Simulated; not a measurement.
Entries from a set of simulations; values are calculated unless marked as measured.

### The energy per atom of LaZn13 (Fm-3c)

Symmetry: Fm-3c, No. 226, cubic system. Conventional cell: a = 12.050 Å, b = 12.050 Å, c = 12.050 Å, α = 90.00°, β = 90.00°, γ = 90.00°. Nearest to La lie 24 Zn at 3.50 Å. Nearest to Zn lie 12 Zn at 2.60 Å. Nearest to Zn lie 10 Zn at 2.52 to 2.91 Å and 2 La at 3.50 Å. Farther neighbours are not listed.

| Item | Value |
| --- | --- |
| method | plane-wave PAW DFT, r2SCAN; relaxation of a reference phase for chemical potentials; PAW set soft_1 |
| program | unnamed code |
| settings | cutoff 500 eV, 6×6×6 k-mesh, smearing width 0.05 eV, PAW set soft 1 |
| cost | 1 run, 4.2 min in all on 4 threads of Arm Neoverse V1, shared host (the runs of this entry) |
| formation energy from La (dhcp) and Zn (hcp) | -0.250 eV/atom |
| volume per atom, start and end | 15.66 and 15.62 Å³ |
| cell vectors at the end, lengths | 8.521, 8.521, 8.521 Å |

The energy per atom is on the program's own zero and has a meaning only in differences between runs alike.

[Hosts, paths, dates, database ids (printed as entryN), source tags and the programs' standing remarks are cut or masked in the printed files.]
